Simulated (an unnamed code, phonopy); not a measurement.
# Quasi-harmonic thermodynamics of Ge (Germanium, Fd-3m), part 2 of 4

Wanted: α(T), C_P(T) and B(T) of Germanium in the quasi-harmonic approximation.

What experiment has found for this phase:
- volume expansion coefficient 16.2 1e-6/K, heat capacity C_P per formula unit 23.3 J/mol/K and bulk modulus 78 GPa near room temperature (given in “High-Throughput Prediction of Finite-Temperature Properties using the Quasi-Harmonic Approximation”, 2016, arXiv:1603.06924)

unnamed code; DFT PBEsol, scalar-relativistic, plane waves, PAW.

So far. Step 2 (A first coarse run): The start is under 0.72 GPa at this level and looks like a metal on this mesh. Step 4 (Relaxing to small residual forces and stress): The residual pressure is 0.0019 GPa, small enough for phonons. The relaxed cell has a = 5.676 Å (conventional setting).

### 5. The quasi-harmonic study, cutoff 487.2 eV, k-mesh 16×16×16

Thermal expansion follows from how the free energy of the vibrations (and of the electrons in a metal) changes with strain, so the program makes strained cells, their phonons and a fit in one run.

Input file input.yaml:

```yaml
crystal:
  lattice:
    - [0.0, 2.8378824038, 2.8378824038]
    - [2.8378824038, 0.0, 2.8378824038]
    - [2.8378824038, 2.8378824038, 0.0]
  atoms:
    - { symbol: Ge, position: [0.0, 0.0, 0.0] }
    - { symbol: Ge, position: [0.25, 0.25, 0.25] }
kpoints:
  mp_grid: { grid: [16, 16, 16] }
hamiltonian:
  xc: pbesol
scf:
  occupations: { method: methfessel_paxton, width: 0.2 }
  lower_state_search: "off"
output:
  eigenvalues: true
phonons:
  method: dfpt
  qmesh: [2, 2, 2]
  temperatures: { t_max: 1200.0, t_step: 50 }
  thermal_expansion: {}
```

Launch:

```sh
$ dft run input.yaml --threads 8 --pin off --max-ram 16384MiB --backend cpu --events-out ev --progress --plain --runs-dir out
```

Numbers of over 12 decimals in the logs are rounded to 6 here.

Log:

```text
[...]
Crystal: 2 atoms, lattice volume = 45.710 Å³
Basis set: ecut = 487.2 eV, 1139 PW (Γ), exchange–correlation on 60×60×60 points (8 copies of the dense FFT grid, shifted against one another)
Bands: 18, of which v1, the nominal top of the filled ones, is band 14 counted from 1 (13 counted from 0)
Symmetry: 48 space group operations
[...]
k-points: 145 of 4096
[...]
SCF iter   1: F=—  HF=-8506.997147 eV  |F-HF|=—  |Δ(HF+E_count)|=         —  Δρ=2.66e-3  dr2=3.93e-3  ethr=1.77e-3  ⟨swp⟩=5.0  Hψ=11439  notcnv=0
[...]
SCF iter   9: F=-8506.995783 eV  HF=-8506.995783 eV  |F-HF|=2.00e-11  |Δ(HF+E_count)|=   3.93e-9  S|Δr|=    0.00e0  Δρ=2.61e-7  dr2=1.27e-11  ethr=1.00e-12  ⟨swp⟩=4.0  Hψ=13941  notcnv=0
SCF 1 converged in 9 iterations: F = -8506.995783 eV  dr2 = 1.27e-11
[...]
relax step   1: F+E_penalty+E_count = -8506.99578332 eV  Δ(F+E_penalty+E_count) = +0.000e0 eV  max|allowed force component| = 1.388e-17 eV/Å  Δτ_max = 0.0000 Å  (9 SCF iters, accepted)
SCF converged after 9 iterations
[...]
Free energy (F): -8506.995783 eV
[...]
Internal energy: -8506.995918 eV  (E = F + TS)
E sigma→0 (E₀):  -8506.995817 eV
Entropy (-TS):   0.000134 eV (0.067 meV/atom)
Fermi energy:    8.333653 eV
[...]
--- Stress (GPa, compression-positive) ---
        0.003152       0.000000       0.000000
       -0.000000       0.003152      -0.000000
        0.000000       0.000000       0.003152
  P = ⅓ Tr σ = 0.0032 GPa (0.032 kbar)
--- Band table (eV; the first three rows and the last of 145) ---
  k-point 0: bands = [... 10 lower, -4.4076, 8.2118, 8.3149, 8.3149, 8.3149, 10.8373, 10.8373, 10.8373]
  k-point 1: bands = [... 10 lower, -4.3601, 7.1366, 8.2172, 8.2172, 9.0663, 10.9673, 10.9673, 11.0325]
  k-point 2: bands = [... 10 lower, -4.2186, 5.9275, 7.9822, 7.9822, 9.2689, 11.2821, 11.2821, 11.7302]
  k-point 144: bands = [... 10 lower, -0.4530, -0.4530, 4.4235, 4.4235, 12.5581, 12.5581, 12.9413, 12.9413]
── thermal expansion: 3 new cells, 3 in all ──
thermal expansion: relaxation of cell 2
thermal expansion: relaxation of cell 3
── thermal expansion: 2 new cells, 5 in all ──
thermal expansion: relaxation of cell 4
thermal expansion: electrons of cell 4
thermal expansion: phonons of cell 4
thermal expansion: relaxation of cell 5
thermal expansion: electrons of cell 1
thermal expansion: electrons of cell 2
thermal expansion: electrons of cell 3
thermal expansion: electrons of cell 5
thermal expansion: phonons of cell 5
── thermal expansion: 6 new cells, 11 in all ──
thermal expansion: relaxation of cell 6
thermal expansion: relaxation of cell 7
thermal expansion: relaxation of cell 8
thermal expansion: relaxation of cell 9
thermal expansion: relaxation of cell 10
thermal expansion: relaxation of cell 11
thermal expansion: electrons of cell 6
thermal expansion: electrons of cell 7
thermal expansion: electrons of cell 8
thermal expansion: electrons of cell 9
thermal expansion: electrons of cell 10
thermal expansion: electrons of cell 11
thermal expansion: phonons of cell 6
thermal expansion: phonons of cell 7
thermal expansion: phonons of cell 8
--- Relaxed structure (1 steps of the walk, 1 accepted, 0 SCFs on fresh bases) ---
  F+E_penalty+E_count = -8506.99578332 eV   max|allowed force component| = 1.388e-17 eV/Å
  atoms:
    - { symbol: Ge, position: [0.0, 0.0, 0.0] }
    - { symbol: Ge, position: [0.25, 0.25, 0.25] }
--- Thermal expansion: 11 cells in 3 rounds, 0 GPa ---
  no lower state was looked for at cell 4: scf.lower_state_search: off
  without vibrations: a 4.01350, b 4.01350, c 4.01350 Å, V 45.7146 Å³, B 67.31 GPa
  at 0 K: a 4.01855, b 4.01855, c 4.01855 Å, V 45.8874 Å³, B 66.32 GPa
  zero-point expansion: a +0.126, b +0.126, c +0.126, V +0.378 %
      T/K        a/Å        b/Å        c/Å       V/Å³ | expansion of a, b, c, V (1e-6/K)   | that of V in the mean from 25 °C | C_P, C_V (J/mol K of the cell) | B_T, B_S (GPa)
     0.00    4.01855    4.01855    4.01855    45.8874 |    0.00    0.00    0.00    0.00 |    6.40 |     0.000     0.000 |    66.32    66.32
   150.00    4.01871    4.01871    4.01871    45.8930 |    2.74    2.74    2.74    8.23 |   12.08 |    37.595    37.577 |    65.49    65.52
   298.15    4.02111    4.02111    4.02111    45.9752 |    4.83    4.83    4.83   14.50 |       - |    46.254    46.143 |    63.96    64.11
   400.00    4.02322    4.02322    4.02322    46.0474 |    5.38    5.38    5.38   16.14 |   15.40 |    47.955    47.773 |    62.85    63.09
   550.00    4.02663    4.02663    4.02663    46.1646 |    5.89    5.89    5.89   17.68 |   16.36 |    49.098    48.806 |    61.21    61.57
   700.00    4.03031    4.03031    4.03031    46.2915 |    6.29    6.29    6.29   18.88 |   17.12 |    49.707    49.293 |    59.55    60.05
   850.00    4.03423    4.03423    4.03423    46.4267 |    6.66    6.66    6.66   19.99 |   17.79 |    50.135    49.585 |    57.89    58.54
  1000.00    4.03838    4.03838    4.03838    46.5700 |    7.03    7.03    7.03   21.10 |   18.43 |    50.503    49.801 |    56.23    57.02
  1150.00    4.04275    4.04275    4.04275    46.7215 |    7.41    7.41    7.41   22.23 |   19.06 |    50.863    49.990 |    54.55    55.50
  1200.00    4.04427    4.04427    4.04427    46.7740 |    7.54    7.54    7.54   22.62 |   19.26 |    50.986    50.052 |    53.99    55.00
  the static fit leaves 0.001 meV an atom of the energies and, of the stresses, 0.001 GPa of each cell's largest along a strain (root mean squares over the cells), whose Pulay part it has at -0.023 GPa
  vibrations' free energy: its fit leaves 0.0001 meV an atom at the most
  the electrons' free energy at temperature is in it; its fit leaves 0.0005 meV an atom at the most
  free energies summed between the sampled wave vectors
  estimated error of the fitted expansion in any direction: up to 0.056e-6/K, at 1200 K (an estimate, not a bound: it was exceeded on models of known expansion)
  by sums over the sampled wave vectors an expansion of the volume parts by up to 5.85e-6/K
  by a static energy of one degree less an expansion of the volume parts by up to 0.01e-6/K
  no band gap in 1 cell: 11, and one in the others
```

Elapsed: 5.4 min, on 8 threads of Arm Neoverse V1, shared host; peak memory 2.7 GiB.

Numbers from this step:

* pressure: 0.003152 GPa
* volume expansion coefficient at 298 K: 14.51 1e-6/K
* C_P at 298 K: 23.13 J/mol-atom/K
* entropy at 298 K: 33.03 J/mol-atom/K
* isothermal bulk modulus at 298 K: 63.96 GPa
* Grüneisen parameter at 298 K: 0.5566
* volume at 298 K: 22.99 Å³/atom
* principal linear expansion coefficients at 298 K: 4.835, 4.835, 4.835 1e-6/K

Strained cells of the study; zero-point energy where phonons were solved; the pressures are stresses at a fixed cutoff and can carry an offset from the finite basis. Expansion cells, by row:

```csv
cell,|a| (Å),|b| (Å),|c| (Å),V (Å³/atom),E - E_lowest (meV/atom),"pressure, compression positive (GPa)",gap (eV),zero-point energy (meV/atom)
1,4.013,4.013,4.013,22.86,0,-0.019,1.78e-15,-
2,4.045,4.045,4.045,23.41,2.669,-1.537,7.11e-15,-
3,3.982,3.982,3.982,22.32,2.807,1.678,0.114,-
4,4.014,4.014,4.014,22.86,0,-0.039,1.78e-15,34.47
5,4.034,4.034,4.034,23.21,1.094,-1.009,1.78e-15,33.93
6,4.027,4.027,4.027,23.09,0.473,-0.677,1.78e-15,34.12
7,4.04,4.04,4.04,23.31,1.826,-1.286,1.78e-15,33.76
8,4.053,4.053,4.053,23.54,4.039,-1.866,8.88e-15,33.41
9,3.974,3.974,3.974,22.19,4.33,2.114,0.1665,-
10,3.994,3.994,3.994,22.52,1.05,0.999,0.02959,-
11,4.073,4.073,4.073,23.88,8.914,-2.684,-,-
```

Quasi-harmonic; a, b, c are the run's own cell vectors. Expansion, by row:

```csv
T (K),a (Å),b (Å),c (Å),alpha (deg),beta (deg),gamma (deg),cell volume (Å³/cell),alpha_a (1e-6/K),alpha_b (1e-6/K),alpha_c (1e-6/K),alpha_V (1e-6/K),C_P (J/mol-atom/K),C_V (J/mol-atom/K),S (J/mol-atom/K),B_T (GPa),B_S (GPa),Grueneisen,extrapolation,fit error (1e-6/K)
0,4.019,4.019,4.019,60,60,60,45.89,0,0,0,0,0,0,0,66.32,66.32,-,0,0
50,4.018,4.018,4.018,60,60,60,45.88,-1.3,-1.3,-1.3,-3.91,7.018,7.017,4.426,66.23,66.24,-0.51,0,0
100,4.018,4.018,4.018,60,60,60,45.88,0.87,0.87,0.87,2.62,14.34,14.34,11.65,65.93,65.93,0.167,0,0
150,4.019,4.019,4.019,60,60,60,45.89,2.74,2.74,2.74,8.23,18.8,18.79,18.4,65.49,65.52,0.396,0,0
200,4.019,4.019,4.019,60,60,60,45.92,3.8,3.8,3.8,11.41,21.11,21.09,24.16,64.99,65.06,0.486,0,0
250,4.02,4.02,4.02,60,60,60,45.94,4.43,4.43,4.43,13.3,22.39,22.35,29.02,64.47,64.58,0.531,0,0.01
298.1,4.021,4.021,4.021,60,60,60,45.98,4.83,4.83,4.83,14.5,23.13,23.07,33.03,63.96,64.11,0.557,0,0.01
300,4.021,4.021,4.021,60,60,60,45.98,4.85,4.85,4.85,14.54,23.15,23.09,33.18,63.94,64.09,0.557,0,0.01
350,4.022,4.022,4.022,60,60,60,46.01,5.15,5.15,5.15,15.44,23.64,23.57,36.78,63.4,63.59,0.575,0,0.01
400,4.023,4.023,4.023,60,60,60,46.05,5.38,5.38,5.38,16.14,23.98,23.89,39.96,62.85,63.09,0.589,0,0.01
450,4.024,4.024,4.024,60,60,60,46.09,5.57,5.57,5.57,16.72,24.22,24.11,42.8,62.3,62.59,0.599,0,0.01
500,4.025,4.025,4.025,60,60,60,46.12,5.74,5.74,5.74,17.22,24.4,24.28,45.37,61.76,62.08,0.608,0,0.01
550,4.027,4.027,4.027,60,60,60,46.16,5.89,5.89,5.89,17.68,24.55,24.4,47.7,61.21,61.57,0.616,0,0.02
600,4.028,4.028,4.028,60,60,60,46.21,6.03,6.03,6.03,18.1,24.67,24.5,49.84,60.66,61.07,0.623,0,0.02
650,4.029,4.029,4.029,60,60,60,46.25,6.17,6.17,6.17,18.5,24.77,24.58,51.82,60.11,60.56,0.63,0,0.02
700,4.03,4.03,4.03,60,60,60,46.29,6.29,6.29,6.29,18.88,24.85,24.65,53.66,59.55,60.05,0.636,0,0.02
750,4.032,4.032,4.032,60,60,60,46.34,6.42,6.42,6.42,19.26,24.93,24.7,55.37,59,59.55,0.642,0,0.01
800,4.033,4.033,4.033,60,60,60,46.38,6.54,6.54,6.54,19.63,25,24.75,56.98,58.45,59.04,0.647,0,0.01
850,4.034,4.034,4.034,60,60,60,46.43,6.66,6.66,6.66,19.99,25.07,24.79,58.5,57.89,58.54,0.653,0,0.01
900,4.036,4.036,4.036,60,60,60,46.47,6.79,6.79,6.79,20.36,25.13,24.83,59.94,57.34,58.03,0.658,0,0.01
950,4.037,4.037,4.037,60,60,60,46.52,6.91,6.91,6.91,20.73,25.19,24.87,61.3,56.78,57.52,0.663,0,0.01
1000,4.038,4.038,4.038,60,60,60,46.57,7.03,7.03,7.03,21.1,25.25,24.9,62.59,56.23,57.02,0.668,0,0.02
1050,4.04,4.04,4.04,60,60,60,46.62,7.16,7.16,7.16,21.47,25.31,24.93,63.83,55.67,56.51,0.673,0,0.02
1100,4.041,4.041,4.041,60,60,60,46.67,7.28,7.28,7.28,21.85,25.37,24.96,65,55.11,56.01,0.678,0,0.03
1150,4.043,4.043,4.043,60,60,60,46.72,7.41,7.41,7.41,22.23,25.43,25,66.13,54.55,55.5,0.683,0,0.04
1200,4.044,4.044,4.044,60,60,60,46.77,7.54,7.54,7.54,22.62,25.49,25.03,67.22,53.99,55,0.687,0,0.06
```

Table of expansion coefficient by temperature; values in 1e-6/K:

```csv
temperature (K),volume,principal 1
0,0,0
50,-3.91,-1.3
100,2.62,0.87
150,8.23,2.74
200,11.4,3.8
250,13.3,4.43
298,14.5,4.83
300,14.5,4.85
350,15.4,5.15
400,16.1,5.38
450,16.7,5.57
500,17.2,5.74
550,17.7,5.89
600,18.1,6.03
650,18.5,6.17
700,18.9,6.29
750,19.3,6.42
800,19.6,6.54
850,20.0,6.66
900,20.4,6.79
950,20.7,6.91
1000,21.1,7.03
1050,21.5,7.16
1100,21.9,7.28
1150,22.2,7.41
1200,22.6,7.54
```

At 298 K the volume expansion is 14.5 × 10⁻⁶/K and B_T is 64.0 GPa. The q-mesh is coarse, so this is a first estimate. The program raised the cutoff to 487.2 eV by itself: with no cutoff typed, the study takes about 1.16 times the default for its relaxations and scales it with the volume for the phonons.

### 6. Free-energy fit

This step: DFT PBEsol, scalar-relativistic, plane waves, PAW (phonopy 4.10.0).

Numbers from this step:

```yaml
volume_expansion_coefficient_at_300_k: 14.55 1e-6/K
isothermal_bulk_modulus_at_300_k: 63.72 GPa
c_p_at_300_k: 23.22 J/mol-atom/K
grueneisen_parameter_at_300_k: 0.556
```

Table of energy (each curve on its own zero) by volume; values in meV/atom:

```csv
volume (Å³/atom),static,F at 0 K,F at 300 K,F at 1200 K
22.862,0,0.53,0.82,2.92
23.085,0.47,0.65,0.76,1.52
23.207,1.09,1.08,1.09,1.09
23.311,1.83,1.65,1.56,0.89
23.539,4.04,3.51,3.19,1.01
```

Phonopy-qha, vinet fit of F(V) at each temperature. Qha vinet, by row:

```csv
T (K),fitted volume (Å³/atom),alpha_V (1e-6/K),B_T (GPa),C_P (J/mol-atom/K),Grueneisen
100,22.94,2.41,65.61,14.15,0.1523
150,22.95,7.9,65.2,18.79,0.3786
200,22.96,11.27,64.73,21.18,0.4782
250,22.97,13.26,64.23,22.46,0.5273
300,22.99,14.55,63.72,23.22,0.5558
350,23.01,15.46,63.2,23.7,0.5747
400,23.02,16.17,62.68,24.03,0.5886
450,23.04,16.75,62.16,24.26,0.5997
500,23.06,17.25,61.63,24.44,0.6089
550,23.08,17.7,61.11,24.58,0.6171
600,23.1,18.12,60.58,24.69,0.6244
650,23.12,18.51,60.05,24.79,0.6312
700,23.15,18.89,59.53,24.87,0.6376
750,23.17,19.26,59,24.95,0.6437
800,23.19,19.62,58.47,25.02,0.6496
850,23.21,19.98,57.95,25.08,0.6553
900,23.24,20.34,57.42,25.14,0.6609
950,23.26,20.7,56.89,25.2,0.6664
1000,23.29,21.05,56.37,25.26,0.6719
```

Volume expansion coefficient against temperature; values in 1e-6/K:

```csv
temperature (K),"phonopy-qha, Vinet",unnamed code's own study
100,2.41,2.62
150,7.9,8.23
200,11.3,11.4
250,13.3,13.3
300,14.6,14.5
350,15.5,15.4
400,16.2,16.1
450,16.8,16.7
500,17.2,17.2
550,17.7,17.7
600,18.1,18.1
650,18.5,18.5
700,18.9,18.9
750,19.3,19.3
800,19.6,19.6
850,20.0,20.0
900,20.3,20.4
950,20.7,20.7
1000,21.1,21.1
```

The fit gives a volume expansion of 14.6 × 10⁻⁶/K at 300 K, against 14.5 at 298 K from the study itself, whose static fit uses more cells.

(Continued in part 3 of 4.)

[Logs are printed without paths, hosts, clocks, repeated set-up lines and the standing remarks that a program may print on its own settings, such as how far it seeks lower states.]

[Hosts, paths, dates, database ids (printed as entryN), source tags and the programs' standing remarks are cut or masked in the printed files.]

[A step with changed settings may run another functional than the one named; its input shows which.]
